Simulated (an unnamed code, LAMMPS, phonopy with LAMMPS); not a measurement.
# KI (Pm-3m): interatomic potentials against DFT phonons, part 2 of 4

How near do fitted potentials come to DFT for the vibrations of KI (Pm-3m)?

unnamed code; DFT LDA, scalar-relativistic, plane waves, PAW (first level; the others are named where they enter).

So far. Step 4 (Relaxing the cell and atoms): Little changed from the start: no atom moved by 0.005 Å and no cell edge by 0.1 %. Step 5 (Tight relaxation): The pressure is down to 0.005 GPa, small enough for phonons.

### 6. Reference phonons by linear response

Linear response needs no supercell and no finite shift, so it serves as the reference. The response to a field is asked too, for the Born charges and infrared strengths. Its interpolated bands hold the LO-TO term, so only solved modes are compared with the displaced cells.

input.yaml

```yaml
crystal:
  lattice:
    - [4.1212125906, 0.0, 0.0]
    - [0.0, 4.1212125906, 0.0]
    - [0.0, 0.0, 4.1212125906]
  atoms:
    - { symbol: K, position: [0.0, 0.0, 0.0] }
    - { symbol: I, position: [0.5, 0.5, 0.5] }
kpoints:
  mp_grid: { grid: [6, 6, 6] }
hamiltonian:
  xc: lda
scf:
  occupations: { method: fixed }
output:
  eigenvalues: true
phonons:
  method: dfpt
  qmesh: [2, 2, 2]
  temperatures: { t_max: 1000, t_step: 50 }
  qpath:
    path:
      - [[0.0, 0.0, 0.0], [0.0, 0.5, 0.0], [0.5, 0.5, 0.0], [0.0, 0.0, 0.0], [0.5, 0.5, 0.5], [0.0, 0.5, 0.0]]
      - [[0.5, 0.5, 0.5], [0.5, 0.5, 0.0]]
    npoints: 12
```

Run with:

```sh
$ dft run input.yaml --threads 2 --pin off --max-ram 5120MiB --backend cpu --events-out ev --progress --plain --runs-dir out
```

Numbers of over 12 decimals in the logs are rounded to 6 here.

Log:

```text
[...]
Crystal: 2 atoms, lattice volume = 69.996 Å³
Basis set: ecut = 420 eV, 1357 PW (Γ), exchange–correlation on 60×60×60 points (8 copies of the dense FFT grid, shifted against one another)
Bands: 17, of which v1, the nominal top of the filled ones, is band 13 counted from 1 (12 counted from 0)
Symmetry: 48 space group operations
k-points: 20 of 216
[...]
SCF iter   1: F=—  HF=-8855.034371 eV  |F-HF|=—  |Δ(HF+E_count)|=         —  Δρ=5.02e-3  dr2=8.78e-3  ethr=1.77e-3  ⟨swp⟩=5.0  Hψ=1605  notcnv=0  defer=33
[...]
SCF iter   8: F=-8855.031146 eV  HF=-8855.031146 eV  |F-HF|=1.82e-12  |Δ(HF+E_count)|=  2.93e-10  Δρ=5.75e-8  dr2=2.77e-12  ethr=1.00e-12  ⟨swp⟩=8.4  Hψ=2423  notcnv=0
SCF 1 converged in 8 iterations: F = -8855.031146 eV  dr2 = 2.77e-12
[...]
k-points: 40 of 216 (irreducible under 8 space group operations, time reversal used)
[...]
SCF iter   3: F=-8855.031146 eV  HF=-8855.031146 eV  |F-HF|=4.55e-11  |Δ(HF+E_count)|=  4.18e-11  Δρ=2.62e-7  dr2=6.05e-11  ethr=1.00e-12  ⟨swp⟩=7.0  Hψ=2794  notcnv=0
SCF 2 converged in 3 iterations: F = -8855.031146 eV  dr2 = 6.05e-11
DFPT response loops at Γ: preconditioner auto → none (the input reference at scf.mixing.eps_inf says where Resta's filter doesn't serve); β = 0.50; Broyden in place of MSR1
── the response to a field inside a basis, on 8×8×8 k-points: an SCF that follows is theirs, and a resumed run solves both again ──
Bands: 14, of which v1, the nominal top of the filled ones, is band 13 counted from 1 (12 counted from 0)
k-points: 20 of 512
[...]
Eigensolver: Dense (20 Hₖ)
SCF iter   1: F=—  HF=-8855.031188 eV  |F-HF|=—  |Δ(HF+E_count)|=         —  Δρ=7.22e-5  dr2=1.68e-6  ethr=1.00e-1
[...]
SCF iter   3: F=-8855.031188 eV  HF=-8855.031188 eV  |F-HF|=3.82e-10  |Δ(HF+E_count)|=   2.08e-8  Δρ=7.51e-6  dr2=2.02e-8  ethr=1.24e-9
SCF 1 converged in 3 iterations: F = -8855.031188 eV  dr2 = 2.02e-8
[...]
NSCF: frozen V_eff on 20 k-points
[...]
DFPT response loops at q = (0, 0, -0.5) (fractional): preconditioner auto → Resta (q_TF=auto, 2.313 Å⁻¹)  ε∞=4.3 (no band partly filled); β = 1.00, the filter's whole step (`scf.mixing.beta` (0.50) is not read by the response loops at its default; to damp them type it under 1.00, their step now; it binds the ground state too); Broyden in place of MSR1
[...]
SCF converged after 8 iterations
Free energy (F): -8855.031146 eV
[...]
Internal energy: -8855.031146 eV  (E = F + TS)
E sigma→0 (E₀):  -8855.031146 eV
Fermi energy:    4.847622 eV
[...]
--- Band table (eV; the first three rows and the last of 20) ---
  k-point 0: bands = [... 9 lower, -6.7736, 4.4074, 4.4074, 4.4074, 8.1693, 9.1294, 9.1294, 13.2060]
  k-point 1: bands = [... 9 lower, -6.6263, 3.5873, 4.4208, 4.4208, 8.7791, 9.3440, 10.0038, 13.1128]
  k-point 2: bands = [... 9 lower, -6.3663, 2.4659, 4.4467, 4.4467, 9.7451, 9.9640, 11.6615, 12.7590]
  k-point 19: bands = [... 9 lower, -6.0543, 2.7567, 2.7567, 2.7567, 10.3393, 10.3393, 10.3393, 13.9299]
--- Phonons (Γ-DFPT): 2 representative perturbations + reference (Σ response iterations 6) ---
  ASR residual: 5.359e-5 → 0.000e0 eV/Å²; symmetrization residual: 5.450e-7 eV/Å²
  ASR residual per site (eV/Å²): 5.36e-5 1.05e-5
  Γ frequencies (cm⁻¹): 0.00 0.00 0.00 88.04 88.04 88.04
  Unit cell's response to a homogeneous field: 3 representative field directions (Σ response iterations 15)
  ε∞ (high-frequency dielectric tensor):
        3.574636    -0.000000     0.000000
       -0.000000     3.574636     0.000000
        0.000000     0.000000     3.574636
  ε⁰ (static dielectric tensor): not given — the deck does not say what the cell's rigid motions are, and on a molecule in a box or a wire the rigid rotations would enter the sum over the modes at Γ. For a crystal or a slab, whose only rigid motions are the translations, set phonons.rigid_motions: translations.
  Born effective charges Z* (e; rows j = field, columns β = displacement):
    site 0:
         1.22465   -0.00000    0.00000
         0.00000    1.22465    0.00000
         0.00000    0.00000    1.22465
    site 1:
        -1.22465    0.00000    0.00000
        -0.00000   -1.22465    0.00000
         0.00000    0.00000   -1.22465
  Z* charge neutrality: 2.273e-3 e pre-enforcement
  solved inside a basis spanned on the 6×6×6 k-mesh, on 8×8×8 k-points, its susceptibility summed on 10×10×10: ε∞ is read to err by 1.0e-2, Z* by 1.9e-2 e; Z* is corrected for what the basis lacks
  optical modes at Γ without the LO–TO term, one row a degenerate level:
      ω (cm⁻¹)  modes    IR ((D/Å)²/amu)
         88.04      3             3.4728
  optical modes at Γ + LO–TO along q̂ = [1.0000, 0.0000, 0.0000]:
      ω (cm⁻¹)  modes    IR ((D/Å)²/amu)
         88.04      2             2.3152
        132.74      1             1.1576
  optical modes at Γ + LO–TO along q̂ = [0.0000, 1.0000, 0.0000]:
      ω (cm⁻¹)  modes    IR ((D/Å)²/amu)
         88.04      2             2.3152
        132.74      1             1.1576
  optical modes at Γ + LO–TO along q̂ = [0.0000, 0.0000, 1.0000]:
      ω (cm⁻¹)  modes    IR ((D/Å)²/amu)
         88.04      2             2.3152
        132.74      1             1.1576
--- Phonons (arbitrary-q DFPT): 4 irreducible q on the 2×2×2 mesh ---
  q = [0.0000, 0.0000, 0.0000] (star 1, of the zone-centre solve; hermiticity 1.28e-6, symmetrization 9.82e-11): -0.00 0.00 0.00 88.04 88.04 88.04
  q = [0.0000, 0.0000, -0.5000] (star 3, 4 solved perturbations in 208 linear systems a pass and spin channel, the states on 64 of 216 k-point pairs; hermiticity 6.16e-13, symmetrization 1.05e-11): 37.72 37.72 73.06 73.06 81.86 137.49
[...]
q = [-0.5000, -0.5000, -0.5000] (star 1, 2 solved perturbations on 40 of 216 k-point pairs; hermiticity 2.02e-12, symmetrization 1.94e-11): 71.42 71.42 71.42 102.38 102.38 102.38
  sum rule: each row above includes the acoustic sum rule's correction from the zone centre's row sums; it moved no ω² by more than (0.61 cm⁻¹)²
  mesh force constants: q→R imaginary residual 1.34e-17; ASR residual 5.359e-5 → 0.000e0 eV/Å²; symmetrization residual 8.882e-16 eV/Å²
  interpolated dispersion: 75 rows × 6 modes
  density of states and harmonic sums: on the 16×16×16 q-mesh, interpolated from the force constants of a 2×2×2 supercell (with the dipole–dipole term)
  largest difference from the sums on the solved wave vectors: F 8.30e-2 eV, S 1.15e-4 and C_V 3.22e-5 eV/K
  zero-point energy: 0.028021 eV/cell   skipped modes (ω ≤ 0): 3   left out of the sums: 1.22e-4 of the cell's modes: C_V's classical limit lies that fraction below 3 k_B per atom; for a crystal, a wire or a layer, F and S can be off by more, and a phonons.interpolated_qmesh denser along its periods is the remedy for the sampling
```

Run time: 49 s. Hardware: 2 threads of Intel Xeon Platinum 8175M at 2.50GHz (Skylake/Cascade Lake), shared host; peak memory 0.6 GiB; 94 s of CPU time.

Numbers from this step:

```yaml
sum_rule_residual_before_enforcement: 5.36e-5 eV/Å²
miss_of_the_charge_sum_rule: 0.002273 e
estimated_error_of_the_dielectric_tensor: 0.01042
estimated_error_of_the_born_charges: 0.01902 e
lowest_frequency_on_the_path: 0 cm⁻¹
share_of_modes_beyond_3i_cm_minus1_on_the_dense_interpolated_mesh: 0
mean_frequency: 75.3 cm⁻¹
debye_temperature_second_moment: 149 K
logarithmic_mean_frequency: 69.3 cm⁻¹
highest_optical_zone_centre_mode_no_lo_to_term: 88.04 cm⁻¹
lowest_optical_zone_centre_mode: 88.04 cm⁻¹
mean_high_frequency_dielectric_constant: 3.575
largest_born_charge_in_size_third_of_the_trace: 1.225 e
highest_mode_moved_by_the_lo_to_term: 132.7 cm⁻¹
```

Frequencies (cm⁻¹) at each irreducible wavevector; negative means imaginary. Frequencies by wavevector:

| q (fractions) | star | mode 1 | mode 2 | mode 3 | mode 4 | mode 5 | mode 6 |
| --- | --- | --- | --- | --- | --- | --- | --- |
| 0 0 0 | 1 | 0 | 0 | 0 | 88.04 | 88.04 | 88.04 |
| 0 0 -0.5 | 3 | 37.72 | 37.72 | 73.06 | 73.06 | 81.86 | 137.5 |
| 0 -0.5 -0.5 | 3 | 27.66 | 65.63 | 65.63 | 69.62 | 108.3 | 108.3 |
| -0.5 -0.5 -0.5 | 1 | 71.42 | 71.42 | 71.42 | 102.4 | 102.4 | 102.4 |

No LO-TO term; unit eigenvectors of the mass-weighted matrix. Modes at Γ, with each element's share of the kinetic energy:

| mode | frequency (cm⁻¹) | symmetry | K % | I % |
| --- | --- | --- | --- | --- |
| 1 | 0.0 | T1u | 24 | 76 |
| 2 | 0.0 | T1u | 24 | 76 |
| 3 | 0.0 | T1u | 24 | 76 |
| 4 | 88.0 | T1u | 76 | 24 |
| 5 | 88.0 | T1u | 76 | 24 |
| 6 | 88.0 | T1u | 76 | 24 |

Displacements in mode 6 (88.0 cm⁻¹), the largest set to 1:
```
K1   0.00 -0.02  1.00
I2   0.00  0.01 -0.31
```

Transverse modes. Lines of the infrared spectrum (strongest = 100):

| position (cm⁻¹) | label | IR intensity ((D/Å)²/amu), degenerate modes summed, relative |
| --- | --- | --- |
| 88 | T1u | 100 |

The lowest mode on the 2×2×2 mesh, acoustic ones at Γ apart, lies at 28 cm⁻¹.

### 7. Relaxing the cell, LAMMPS embedded-ion method (alkali halides)

A level has its own equilibrium cell, which is sought here. A fitted potential has no electrons, so forces cost next to nothing and the supercell can be larger; its curvature is only as good as its fit.

This step: embedded-ion method (alkali halides) interatomic potential (LAMMPS 22 Jul 2025).

relax.py

```python
import os
import numpy as np
from ase.io import read, write
from ase.calculators.lammpslib import LAMMPSlib
from ase.constraints import FixSymmetry
from ase.optimize import BFGS
from ase.filters import FrechetCellFilter

def calculator(label):
    return LAMMPSlib(lmpcmds=['pair_style eim', 'pair_coeff * * K Id ffield.eim K Id'],
                     atom_types={'K': 1, 'I': 2}, lammps_header=['units metal', 'atom_style charge', 'atom_modify map array sort 0 0'], log_file=label + '.lammps', keep_alive=True)

atoms = read('POSCAR')
atoms.set_constraint(FixSymmetry(atoms, symprec=1e-3))
atoms.calc = calculator('relax')
opt = BFGS(FrechetCellFilter(atoms), trajectory='relax.traj')
if not opt.run(fmax=0.002, steps=80):
    raise RuntimeError('relaxation not converged')
print('cell', atoms.cell.cellpar().round(4), 'volume per atom', round(atoms.get_volume() / len(atoms), 4))
```

POSCAR

```
K  I 
 1.0000000000000000
     4.1212125905999999    0.0000000000000000    0.0000000000000000
     0.0000000000000000    4.1212125905999999    0.0000000000000000
     0.0000000000000000    0.0000000000000000    4.1212125905999999
 K   I  
   1   1
Direct
  0.0000000000000000  0.0000000000000000  0.0000000000000000
  0.5000000000000001  0.5000000000000001  0.5000000000000001
```

Run with:

```sh
$ python relax.py
```

Log:

```text
[clock times left out]
Step          Energy          fmax
BFGS:    0       -4.753688        1.639431
BFGS:    1       -4.822723        0.374521
BFGS:    2       -4.827138        0.053723
BFGS:    3       -4.827235        0.002228
BFGS:    4       -4.827235        0.000009
cell [ 4.1868  4.1868  4.1868 90.     90.     90.    ] volume per atom 36.6952
```

The steps of the relaxation:

| step | energy less that of the first step (eV) | volume (Å³) |
| --- | --- | --- |
| 1 | 0.0000 | 70.00 |
| 2 | -0.0690 | 72.50 |
| 3 | -0.0734 | 73.26 |
| 4 | -0.0735 | 73.38 |
| 5 | -0.0735 | 73.39 |

| conventional cell, symmetrised | before | after | change |
| --- | --- | --- | --- |
| a (Å) | 4.121 | 4.187 | +1.6 % |
| b (Å) | 4.121 | 4.187 | +1.6 % |
| c (Å) | 4.121 | 4.187 | +1.6 % |
| volume (Å³/atom) | 35.00 | 36.70 | +4.8 % |

Final coordinates:

```
K I
1.0
     4.18677    0.00000    0.00000
     0.00000    4.18677    0.00000
     0.00000    0.00000    4.18677
K I
1 1
Direct
  0.00000 0.00000 0.00000
  0.50000 0.50000 0.50000
```

Numbers from this step:

```yaml
volume_per_atom: 36.70 Å³
```

Its volume is 4.8 % above that of the first level.

### 8. Forces on displaced supercells, LAMMPS embedded-ion method (alkali halides) (own cell)

Moving one atom of a 4×4×4 supercell by 0.03 Å and reading all forces gives a row of force constants; symmetry keeps the number of cells small.

forces.py

```python
import os
import numpy as np
from ase.io import read, write
from ase.calculators.lammpslib import LAMMPSlib
from glob import glob

def calculator(label):
    return LAMMPSlib(lmpcmds=['pair_style eim', 'pair_coeff * * K Id ffield.eim K Id'],
                     atom_types={'K': 1, 'I': 2}, lammps_header=['units metal', 'atom_style charge', 'atom_modify map array sort 0 0'], log_file=label + '.lammps', keep_alive=True)

forces = []
for name in sorted(glob('POSCAR-*')):
    atoms = read(name, format='vasp')
    atoms.calc = calculator(name.replace('POSCAR', 'disp'))
    forces.append(atoms.get_forces())
    print(name, 'energy', round(atoms.get_potential_energy(), 6), 'eV  largest force', round(float(abs(forces[-1]).max()), 5), 'eV/A', flush=True)
np.save('forces.npy', np.array(forces))
```

POSCAR

```
K  I 
 1.0000000000000000
     4.1867746000000006    0.0000000000000000    0.0000000000000000
     0.0000000000000000    4.1867746000000006    0.0000000000000000
     0.0000000000000000    0.0000000000000000    4.1867746000000006
 K   I  
   1   1
Direct
  0.0000000000000000  0.0000000000000000  0.0000000000000000
  0.5000000000000000  0.5000000000000000  0.5000000000000000
```

displace.py

```python
import phonopy
from phonopy.interface.calculator import read_crystal_structure, write_supercells_with_displacements

cell, info = read_crystal_structure('POSCAR', interface_mode='vasp')
ph = phonopy.Phonopy(cell, supercell_matrix=[4, 4, 4], primitive_matrix='P')
ph.generate_displacements(distance=0.03)
write_supercells_with_displacements('vasp', ph.supercell, ph.supercells_with_displacements)
ph.save('phonopy_disp.yaml')
print(len(ph.supercells_with_displacements), 'displaced supercells of', len(ph.supercell), 'atoms')
```

Run with:

```sh
$ python displace.py
$ python forces.py
```

Log:

```text
POSCAR-001 energy -308.938667 eV  largest force 0.29402 eV/A
POSCAR-002 energy -308.936703 eV  largest force 0.42495 eV/A
```

The largest force components lie between 0.29 and 0.42 eV/Å.

(Part 2 of 4 ends here.)

[Host names and launcher messages were left out of these logs when they were recorded.]

[Logs are printed without paths, hosts, clocks, repeated set-up lines and the standing remarks that a program may print on its own settings, such as how far it seeks lower states.]

[Hosts, paths, dates, database ids (printed as entryN), source tags and the programs' standing remarks are cut or masked in the printed files.]
